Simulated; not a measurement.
# Magnetic state of SmAl3Pd2 from several starts, part 2 of 2

Wanted: the moments of SmAl3Pd2 and the energy of each order that was tried.

Plane-wave spin-polarised DFT; first run at PBE with U = 6 eV on Sm f; each input names its own settings.

So far. Step 2 (Run 1 (ferro +)): The run ends ferromagnetic, with moments up to 5.81 μB.

In doubt: warnings of the run leave room for a lower electronic state (step 3), so energies may not be the lowest and differences between runs may mislead; a part-filled 4f shell, where there is one, can sit in one of many states (step 3), so energies may not be the lowest and differences between runs may mislead; derivatives with an open 4f shell can jump between states (in some of the runs), which bears on exchange couplings and what follows from them.

## 3. Start 2: antiferro q=(0,0,1/2) +−

Level of this step: PBE with U = 6 eV on Sm f; plane-wave spin-polarised DFT, collinear, default PAW files, self-consistent single point.

Wavevectors q are in fractions of the reciprocal vectors of the first cell as typed.

Now an order with opposed moments, at the same cutoff and smearing.

To compare like with like, the orbital state of the lowest run so far is carried over.

This order needs a doubled cell of 12 atoms.

Input file input.yaml:

```yaml
crystal:
  lattice:
    - [5.4131, 0.0, 0.0]
    - [-2.70655, 4.6878821132, 0.0]
    - [0.0, 0.0, 8.39942]
  atoms:
    - { symbol: Sm, position: [0.0, 0.0, 0.0], spin: 5.0 }
    - { symbol: Sm, position: [0.0, 0.0, 0.5], spin: -5.0 }
    - { symbol: Al, position: [0.5, 0.0, 0.25] }
    - { symbol: Al, position: [0.5, 0.0, 0.75] }
    - { symbol: Al, position: [0.5, 0.5, 0.25] }
    - { symbol: Al, position: [0.5, 0.5, 0.75] }
    - { symbol: Al, position: [0.0, 0.5, 0.25] }
    - { symbol: Al, position: [0.0, 0.5, 0.75] }
    - { symbol: Pd, position: [0.3333333333, 0.6666666667, 0.0] }
    - { symbol: Pd, position: [0.3333333333, 0.6666666667, 0.5] }
    - { symbol: Pd, position: [0.6666666667, 0.3333333333, 0.0] }
    - { symbol: Pd, position: [0.6666666667, 0.3333333333, 0.5] }
magnetization:
  spin_polarized: true
kpoints:
  mp_grid: { grid: [8, 8, 5] }
hamiltonian:
  xc: pbe
  hubbard:
    occupation_matrices:
      a0_more:
        matrix:
          - [0.4763, 0.0, 0.0, 0.0, 0.0, -0.4922, 0.0]
          - [0.0, 0.9775, 0.0, -0.0047, 0.0, 0.0, 0.0]
          - [0.0, 0.0, 0.9775, 0.0, 0.0047, 0.0, 0.0]
          - [0.0, -0.0047, 0.0, 0.9816, 0.0, 0.0, 0.0]
          - [0.0, 0.0, 0.0047, 0.0, 0.9816, 0.0, 0.0]
          - [-0.4922, 0.0, 0.0, 0.0, 0.0, 0.5152, 0.0]
          - [0.0, 0.0, 0.0, 0.0, 0.0, 0.0, 0.9843]
      a0_less:
        matrix:
          - [0.002, 0.0, 0.0, 0.0, 0.0, 0.0, 0.0]
          - [0.0, 0.002, 0.0, 0.0, 0.0, 0.0, 0.0]
          - [0.0, 0.0, 0.002, 0.0, 0.0, 0.0, 0.0]
          - [0.0, 0.0, 0.0, 0.0021, 0.0, 0.0, 0.0]
          - [0.0, 0.0, 0.0, 0.0, 0.0021, 0.0, 0.0]
          - [0.0, 0.0, 0.0, 0.0, 0.0, 0.003, 0.0]
          - [0.0, 0.0, 0.0, 0.0, 0.0, 0.0, 0.0027]
    sites:
      - { site: 0, l: f, u_eff: 6.0, starting_ns: [{ spin: up, occupation_matrix: a0_more }, { spin: down, occupation_matrix: a0_less }] }
      - { site: 1, l: f, u_eff: 6.0, starting_ns: [{ spin: up, occupation_matrix: a0_less }, { spin: down, occupation_matrix: a0_more }] }
scf:
  occupations: { method: fermi_dirac, width: 0.15 }
  lower_state_search: "off"
checkpoint:
  write: ground.run
  compress: false
  write_wavefunctions: false
  write_every: 100000
```

Started as:

```
$ dft run input.yaml --threads 4 --pin off --max-ram 8192MiB --backend cpu --events-out ev --progress --plain --runs-dir out
```

Numbers of over 12 decimals in the logs are rounded to 6 here.

The log of the run:

```text
Warning: crystal.symmetry: narrowed to the stabiliser of the occupation matrices — unitary ops 24 → 12, anti-unitary 24 → 12; lowered by the specified shells (site 0, l: f), (site 1, l: f); largest admitted image defect 1.3e-15, smallest excluded 9.8e-1 — at a splitting's scale: the group the occupation matrices' own texture admits
[...]
band count auto-derived: 82, from the close of a first SCF at 80 (N_el = 122.0; filled up to band 61; 80 by the electrons, moments and atoms)
[...]
Crystal: 12 atoms, lattice volume = 213.143 Å³
Basis set: ecut = 420 eV, 4139 PW (Γ)
Bands: 80, of which v1, the nominal top of the filled ones, is band 61 counted from 1 (60 counted from 0)
Symmetry: 12 space group operations
k-points: 40 of 320
[...]
Starting moments: Σ|m| = 10 μB on 2 of 12 sites
[...]
SCF iter   1: F=—  HF=-47709.180350 eV  |F-HF|=—  |Δ(HF+E_count)|=         —  Δρ=4.68e-1 (↑4.68e-1 ↓4.68e-1)  dr2=2.86e3  dr2_m=1.96e1  M=0.000 μB ∫|m|=2.654 μB  β_m=0.30  ethr=3.10e-3  ⟨swp⟩=8.0  Hψ=13902  notcnv=0
[...]
SCF iter  13: F=—  HF=-47617.767533 eV  |F-HF|=—  |Δ(HF+E_count)|=    3.25e0  Δρ=1.04e-1 (↑1.04e-1 ↓1.04e-1)  dr2=6.26e1  dr2_m=8.88e0  M=0.000 μB ∫|m|=14.498 μB  β_m=0.30  ethr=3.10e-3  ⟨swp⟩=8.9  Hψ=9134  notcnv=0  defer=148
[...]
spin-set hold released at iteration 13 (site moments contracting): the magnetisation degrees of freedom join the quasi-Newton model from the next iteration; the mixer history was flushed
SCF iter  14: F=—  HF=-47610.572450 eV  |F-HF|=—  |Δ(HF+E_count)|=    7.20e0  Δρ=3.67e-2 (↑3.67e-2 ↓3.67e-2)  dr2=3.05e0  dr2_m=1.81e0  M=0.000 μB ∫|m|=11.597 μB  β_m=0.27  ethr=3.10e-3  ⟨swp⟩=11.9  Hψ=15617  notcnv=0  defer=217
[...]
SCF iter  61: F=-47610.306050 eV  HF=-47610.306050 eV  |F-HF|=2.15e-8  |Δ(HF+E_count)|=   2.98e-8  Δρ=2.69e-6 (↑2.69e-6 ↓2.69e-6)  dr2=3.13e-8  dr2_m=8.06e-9  M=0.000 μB ∫|m|=11.682 μB  ethr=8.20e-11  ⟨swp⟩=17.2  Hψ=19302  notcnv=0
SCF 1, on 80 bands, converged in 61 iterations: F = -47610.306050 eV; the run's SCF on all bands comes behind
[...]
The result of the SCF on 80 bands, without forces or a stress, told ahead of the SCF on all bands, whose result is the run's:
No search for a lower state was made along the close's negative reading: the deck asks for none (scf.lower_state_search: off) (following: asked_to_warn; scf.lower_state_search in the input reference).
SCF converged after 61 iterations
Magnetization: 0.0000 μB (61.0000 up, 61.0000 down)
Absolute magnetization: 11.6866 μB (∫|ρ↑−ρ↓|, with the PAW one-centre terms)
[...]
Per-site moments (μB) at R_I (Å): [(5.548448, 1.289168), (-5.548448, 1.289168), (-1.7995268432359e-17, 1.079710), (1.8465140520030548e-17, 1.079710), (-4.538253526464014e-18, 1.079710), (5.008125614135819e-18, 1.079710), (3.990191211801173e-18, 1.079710), (-3.5203191241294494e-18, 1.079710), (-0.00879998, 1.079710), (0.00879998, 1.079710), (-0.00879998, 1.079710), (0.00879998, 1.079710)]
Free energy (F): -47610.306050 eV
[...]
Internal energy: -47609.339971 eV  (E = F + TS)
E sigma→0 (E₀):  -47609.823010 eV
Entropy (-TS):   -0.966079 eV (-80.507 meV/atom)
Fermi energy:    12.869442 eV
[...]
--- Specified on-site occupations, and those of the state reported ---
  electrons in the specified blocks: 11.8198 specified, 11.2025 found
  site 0 (l=f) ↑: largest change of an orbital's occupation 0.7169; electrons 5.8940 specified, 5.5833 found; spectral distance 0.8141
  site 1 (l=f) ↓: largest change of an orbital's occupation 0.7169; electrons 5.8940 specified, 5.5833 found; spectral distance 0.8141
[...]
--- Band table (eV; the first three rows and the last of 80) ---
  k-point 0 ↑: bands = [... 57 lower, 12.4768, 12.4768, 12.5470, 12.5655, 12.6116, 12.6116, 12.8098, 13.1109, ... 15 higher]
  k-point 1 ↑: bands = [... 57 lower, 12.4307, 12.4465, 12.4465, 12.5014, 12.5014, 12.7932, 13.0773, 13.1051, ... 15 higher]
  k-point 2 ↑: bands = [... 57 lower, 12.0546, 12.4433, 12.4433, 12.5328, 12.5328, 12.7969, 13.0921, 13.0921, ... 15 higher]
  k-point 39 ↓: bands = [... 57 lower, 12.6362, 12.6791, 12.8568, 12.9611, 12.9899, 13.3197, 13.5412, 13.6423, ... 15 higher]
WARN, of that result alone: hamiltonian.hubbard: on 2 of 4 specified blocks the occupation matrix of this SCF's result fails the test of the specified filling. At site 0 ↑ (sites count from 0 in the list of atoms of the cell that this SCF solves) the least filled combination of the orbitals specified full has occupation 0.528, and the fullest combination of the orbitals specified empty has occupation 0.670; the filli [...]
Of that result alone: The SCF converged. Along the directions that its mixing steps explored, a Ritz value of the dielectric operator 1 − χ₀K read negative at each of the last 4 readings (its real part and the size of its imaginary part sum to between -6.7 and -6.5).
Bands: 82, of which v1, the nominal top of the filled ones, is band 61 counted from 1 (60 counted from 0)
[...]
SCF iter   1: F=—  HF=-47610.306050 eV  |F-HF|=—  |Δ(HF+E_count)|=         —  Δρ=2.78e-6 (↑2.78e-6 ↓2.78e-6)  dr2=3.27e-8  dr2_m=9.28e-9  M=0.000 μB ∫|m|=11.682 μB  β_m=0.30  ethr=9.70e-7  ⟨swp⟩=2.2  Hψ=21287  notcnv=0
eigensolver tolerance schedule: the retry pair's looser diagonalisation over-reported the residual by 36201.59 of it (diagonalisation noise at an unbounded share of the residual, at the tolerance the schedule requests for it); recorded, not acted on — ethr = c·dr2/N_el stays at c = 1.0e-1
[...]
SCF iter   2: F=—  HF=-47610.306050 eV  |F-HF|=—  |Δ(HF+E_count)|=   2.26e-7  Δρ=9.99e-6 (↑9.99e-6 ↓9.99e-6)  dr2=4.52e-7  dr2_m=9.72e-8  M=0.000 μB ∫|m|=11.682 μB  β_m=0.30  ethr=2.68e-11  ⟨swp⟩=10.7  Hψ=15536  notcnv=0
[...]
SCF iter   4: F=-47610.306050 eV  HF=-47610.306050 eV  |F-HF|=3.30e-8  |Δ(HF+E_count)|=   3.03e-8  Δρ=2.49e-6 (↑2.49e-6 ↓2.49e-6)  dr2=1.73e-8  dr2_m=6.25e-9  M=0.000 μB ∫|m|=11.682 μB  ethr=2.37e-11  ⟨swp⟩=2.0  Hψ=5288  notcnv=0
WARN: hamiltonian.hubbard: on 2 of 4 specified blocks the occupation matrix of this SCF's result fails the test of the specified filling. At site 0 ↑ (sites count from 0 in the list of atoms of the cell that this SCF solves) the least filled combination of the orbitals specified full has occupation 0.528, and the fullest combination of the orbitals specified empty has occupation 0.670; the filling counts as kept wher [...]
SCF 2 converged in 4 iterations: F = -47610.306050 eV  dr2 = 1.73e-8
[...]
SCF converged after 65 iterations (61 of them on 80 bands)
Magnetization: 0.0000 μB (61.0000 up, 61.0000 down)
Absolute magnetization: 11.6864 μB (∫|ρ↑−ρ↓|, with the PAW one-centre terms)
[...]
Per-site moments (μB) at R_I (Å): [(5.548384, 1.289168), (-5.548384, 1.289168), (-2.504998511141414e-17, 1.079710), (2.551987514354735e-17, 1.079710), (1.9632019671960153e-17, 1.079710), (-1.9162129639826835e-17, 1.079710), (-4.391098900169003e-17, 1.079710), (4.438087903382332e-17, 1.079710), (-0.00879992, 1.079710), (0.00879992, 1.079710), (-0.00879992, 1.079710), (0.00879992, 1.079710)]
Free energy (F): -47610.306050 eV
[...]
Internal energy: -47609.339975 eV  (E = F + TS)
E sigma→0 (E₀):  -47609.823013 eV
Entropy (-TS):   -0.966075 eV (-80.506 meV/atom)
Fermi energy:    12.869465 eV
[...]
--- Specified on-site occupations, and those of the state reported ---
  electrons in the specified blocks: 11.8198 specified, 11.2024 found
[...]
--- Band table (eV; the first three rows and the last of 80) ---
  k-point 0 ↑: bands = [... 57 lower, 12.4768, 12.4768, 12.5470, 12.5655, 12.6116, 12.6116, 12.8099, 13.1109, ... 17 higher]
  k-point 1 ↑: bands = [... 57 lower, 12.4307, 12.4465, 12.4465, 12.5014, 12.5014, 12.7933, 13.0773, 13.1051, ... 17 higher]
  k-point 2 ↑: bands = [... 57 lower, 12.0546, 12.4433, 12.4433, 12.5328, 12.5328, 12.7970, 13.0921, 13.0921, ... 17 higher]
  k-point 39 ↓: bands = [... 57 lower, 12.6362, 12.6792, 12.8568, 12.9612, 12.9899, 13.3197, 13.5412, 13.6423, ... 17 higher]
Occupation matrices written to <dir>
```

The job ended after 93 s (4 threads of Arm Neoverse V2, shared host; peak memory 1.5 GiB; 6 min of CPU time).

Site moment by atom:

```csv
atom,site moment (μB)
Sm1,5.55
Sm2,-5.55
Al3,0.00
Al4,0.00
Al5,0.00
Al6,0.00
Al7,0.00
Al8,0.00
Pd9,-0.01
Pd10,0.01
Pd11,-0.01
Pd12,0.01
```

The program warns that the typed orbital occupations were not kept in this run.

The run ends antiferromagnetic, with moments up to 5.55 μB, 231 meV an atom above the first run in free energy.

## 4. Start 3: antiferro q=(0,1/2,1/2) +−

To compare like with like, the orbital state of the lowest run so far is carried over.

The cell is doubled to 12 atoms to hold this order.

This run holds the same structure in another cell (b 5.413 → 10.826 Å, c 8.399 → 6.851 Å, α 90.0 → 37.8°, β 90.0 → 113.3°).

input.yaml, the sections that differ from step 3:

```yaml
crystal:
  lattice:
    - [5.4131, 0.0, 0.0]
    - [-5.4131, 9.3757642264, 0.0]
    - [-2.70655, 4.6878821132, 4.19971]
  atoms:
    - { symbol: Sm, position: [0.0, 0.0, 0.0], spin: 5.0 }
    - { symbol: Sm, position: [0.0, 0.5, 0.0], spin: -5.0 }
    - { symbol: Al, position: [0.5, 0.75, 0.5] }
    - { symbol: Al, position: [0.5, 0.25, 0.5] }
    - { symbol: Al, position: [0.5, 0.0, 0.5] }
    - { symbol: Al, position: [0.5, 0.5, 0.5] }
    - { symbol: Al, position: [0.0, 0.0, 0.5] }
    - { symbol: Al, position: [0.0, 0.5, 0.5] }
    - { symbol: Pd, position: [0.3333333333, 0.3333333334, 0.0] }
    - { symbol: Pd, position: [0.3333333333, 0.8333333333, 0.0] }
    - { symbol: Pd, position: [0.6666666667, 0.1666666666, 0.0] }
    - { symbol: Pd, position: [0.6666666667, 0.6666666666, 0.0] }
kpoints:
  mp_grid: { grid: [9, 9, 9] }
# magnetization, hamiltonian, scf, checkpoint: as in step 3
```

The log of the run:

```text
Warning: crystal.symmetry: narrowed to the stabiliser of the occupation matrices — unitary ops 8 → 4, anti-unitary 8 → 4; lowered by the specified shells (site 0, l: f), (site 1, l: f); largest admitted image defect 1.3e-15, smallest excluded 9.8e-1 — at a splitting's scale: the group the occupation matrices' own texture admits
[...]
SCF iter   7: F=—  HF=-47695.684756 eV  |F-HF|=—  |Δ(HF+E_count)|=    8.04e1  Δρ=4.45e-1 (↑4.45e-1 ↓4.45e-1)  dr2=1.88e3  dr2_m=7.69e-1  M=-0.001 μB ∫|m|=0.156 μB  β_m=0.30  ethr=3.10e-3  ⟨swp⟩=10.7  Hψ=189571  notcnv=0  defer=1042
SCF iter   8: F=—  HF=-47655.889678 eV  |F-HF|=—  |Δ(HF+E_count)|=    3.98e1  Δρ=2.60e-1 (↑2.60e-1 ↓2.60e-1)  dr2=6.37e2  dr2_m=2.21e-1  M=-0.000 μB ∫|m|=0.224 μB  β_m=0.30  ethr=3.10e-3  ⟨swp⟩=18.6  Hψ=271966  notcnv=6  defer=4433
Error: SIGTERM received: cancelled by the caller after 8 completed SCF iterations
```

It took 4.3 min on 4 threads; peak memory 5.1 GiB.

Residual by cycle:

cycle, log10 residual and a bar from the least value:
```
        1        3.5 ##################
        2        3.0 ########
        3        2.8 ####
        4        4.0 ##############################
        5        3.3 ##############
        6        2.6 
        7        3.3 ##############
        8        2.8 ####
```

The run was cut off at its time limit.

After 8 cycles the residual stands at 637.

The program's message: “Error: SIGTERM received: cancelled by the caller after 8 completed SCF iterations”

## 5. Order 4, typed as antiferro q=(0,1/2,0) +−

The shells start from the occupation matrices of the lowest run so far, in the hope that the orders share one orbital state.

This order needs a doubled cell of 12 atoms.

This run holds the same structure in another cell (b 5.413 → 10.826 Å, c 8.399 → 4.200 Å).

Edit input.yaml of step 4 so:

```diff
@@ -4,3 +4,3 @@
     - [-5.4131, 9.3757642264, 0.0]
-    - [-2.70655, 4.6878821132, 4.19971]
+    - [0.0, 0.0, 4.19971]
   atoms:
@@ -8,8 +8,8 @@
     - { symbol: Sm, position: [0.0, 0.5, 0.0], spin: -5.0 }
-    - { symbol: Al, position: [0.5, 0.75, 0.5] }
-    - { symbol: Al, position: [0.5, 0.25, 0.5] }
     - { symbol: Al, position: [0.5, 0.0, 0.5] }
     - { symbol: Al, position: [0.5, 0.5, 0.5] }
-    - { symbol: Al, position: [0.0, 0.0, 0.5] }
-    - { symbol: Al, position: [0.0, 0.5, 0.5] }
+    - { symbol: Al, position: [0.5, 0.25, 0.5] }
+    - { symbol: Al, position: [0.5, 0.75, 0.5] }
+    - { symbol: Al, position: [0.0, 0.25, 0.5] }
+    - { symbol: Al, position: [0.0, 0.75, 0.5] }
     - { symbol: Pd, position: [0.3333333333, 0.3333333334, 0.0] }
@@ -21,3 +21,3 @@
 kpoints:
-  mp_grid: { grid: [9, 9, 9] }
+  mp_grid: { grid: [8, 4, 10] }
 hamiltonian:
```

The log of the run:

```text
Warning: crystal.symmetry: narrowed to the stabiliser of the occupation matrices — unitary ops 8 → 4, anti-unitary 8 → 4; lowered by the specified shells (site 0, l: f), (site 1, l: f); largest admitted image defect 1.3e-15, smallest excluded 9.8e-1 — at a splitting's scale: the group the occupation matrices' own texture admits
[...]
SCF iter  28: F=—  HF=-47613.076304 eV  |F-HF|=—  |Δ(HF+E_count)|=   7.12e-5  Δρ=2.61e-4 (↑5.03e-5 ↓2.61e-4)  dr2=1.73e-4  dr2_m=3.46e-5  M=-0.002 μB ∫|m|=12.384 μB  β_m=0.42  ethr=1.94e-7  ⟨swp⟩=2.1  Hψ=27586  notcnv=0  defer=446
SCF iter  29: F=—  HF=-47613.076511 eV  |F-HF|=—  |Δ(HF+E_count)|=   2.07e-4  Δρ=7.85e-5 (↑3.49e-5 ↓7.85e-5)  dr2=3.71e-5  dr2_m=2.95e-6  M=0.001 μB ∫|m|=12.382 μB  β_m=0.60  ethr=1.42e-7  ⟨swp⟩=2.6  Hψ=28298  notcnv=0  defer=443
Error: SIGTERM received: cancelled by the caller after 29 completed SCF iterations
```

Wall time 4.2 min (4 threads); peak memory 3 GiB.

Residual by cycle:

cycle, log10 residual and a bar from the least value:
```
        1        3.5 ############################
        4        4.0 ##############################
        6        2.6 #########################
        9        1.2 ####################
       11        1.9 ######################
       14        0.8 ###################
       16        1.0 ###################
       19       -1.1 ############
       21       -1.0 ############
       24       -1.3 ###########
       26       -2.9 #####
       29       -4.4
```

The run was cut off at its time limit.

After 29 cycles the residual stands at 3.7e-5.

The program's message: “Error: SIGTERM received: cancelled by the caller after 29 completed SCF iterations”

## 6. The states side by side

Lowest of the starts tried; no proof of the ground state. Ranking, by row:

```csv
typed order,final state,order kept,energy over the lowest (meV an atom),energy (meV a magnetic atom),largest moment (μB),net moment (μB a cell),atoms
ferro +,ferromagnetic,yes,0,0,5.811,6.103,6
"antiferro q=(0,0,1/2) +-",antiferromagnetic,yes,230.8,1385,5.548,0,12
```

## 7. Summary of results

* lowest state found: ferromagnetic (typed ferro +)
* largest site moment in that state: 5.81 μB
* net moment a cell in that state: 6.1 μB
* next state: antiferromagnetic, 1385 meV a magnetic atom higher

What this shows: Of the runs that finished, the ferromagnetic state from the start «ferro +» lies lowest, with moments up to 5.81 μB, 1385 meV a magnetic atom below the next, an antiferromagnetic state. The moments on Sm change by no more than 5 % between the orders, so they keep their size. A coupling run on the lowest state with moments reads a negative rotation (-2.5 meV a cell at q = (0.30, 0.30, -0.50) of its cell, a point of a coarse mesh), so another order, collinear or not, may lie lower; for orders in the ranking the self-consistent energies outweigh this reading. Some runs did not keep the orbital occupations they were started from; how far that moves their energies was not tested. Not in the ranking, since the run did not finish: «antiferro q=(0,1/2,1/2) +−» and «antiferro q=(0,1/2,0) +−».

Caveats: Only free energies at a smearing of 0.15 eV are compared; with states at the Fermi level the differences shift at zero width. Only 2 distinct end states were reached, which is no proof of the ground state: further patterns and wavevectors are not in the ranking. The cell is a database entry; whether it is the phase that this substance takes at low temperature was not checked, so the results belong to this structure alone. Compounds of Ce, Sm and Yb can be of mixed valence; a U then imposes a local moment that the real crystal need not have. The orders lie much further apart than the couplings allow: they ended in unlike orbital states under U, so the ranking is not one of magnetic orders alone and the state may not be the lowest. Open f shells have many stationary orbital fillings and no spin–orbit coupling acts here, so the state need not be the lowest and spin-only moments miss the orbital part.

[Logs and program files are shortened in this print: banners, set-up blocks, solver, clock and traceback lines can be left out without a mark of their own.]

[Logs are printed without paths, hosts, clocks, repeated set-up lines and the standing remarks that a program may print on its own settings, such as how far it seeks lower states.]

[Hosts, paths, dates, database ids (printed as entryN), source tags and the programs' standing remarks are cut or masked in the printed files.]

[Where a cell is said to come from a database of computed structures, the database is the Materials Project.]
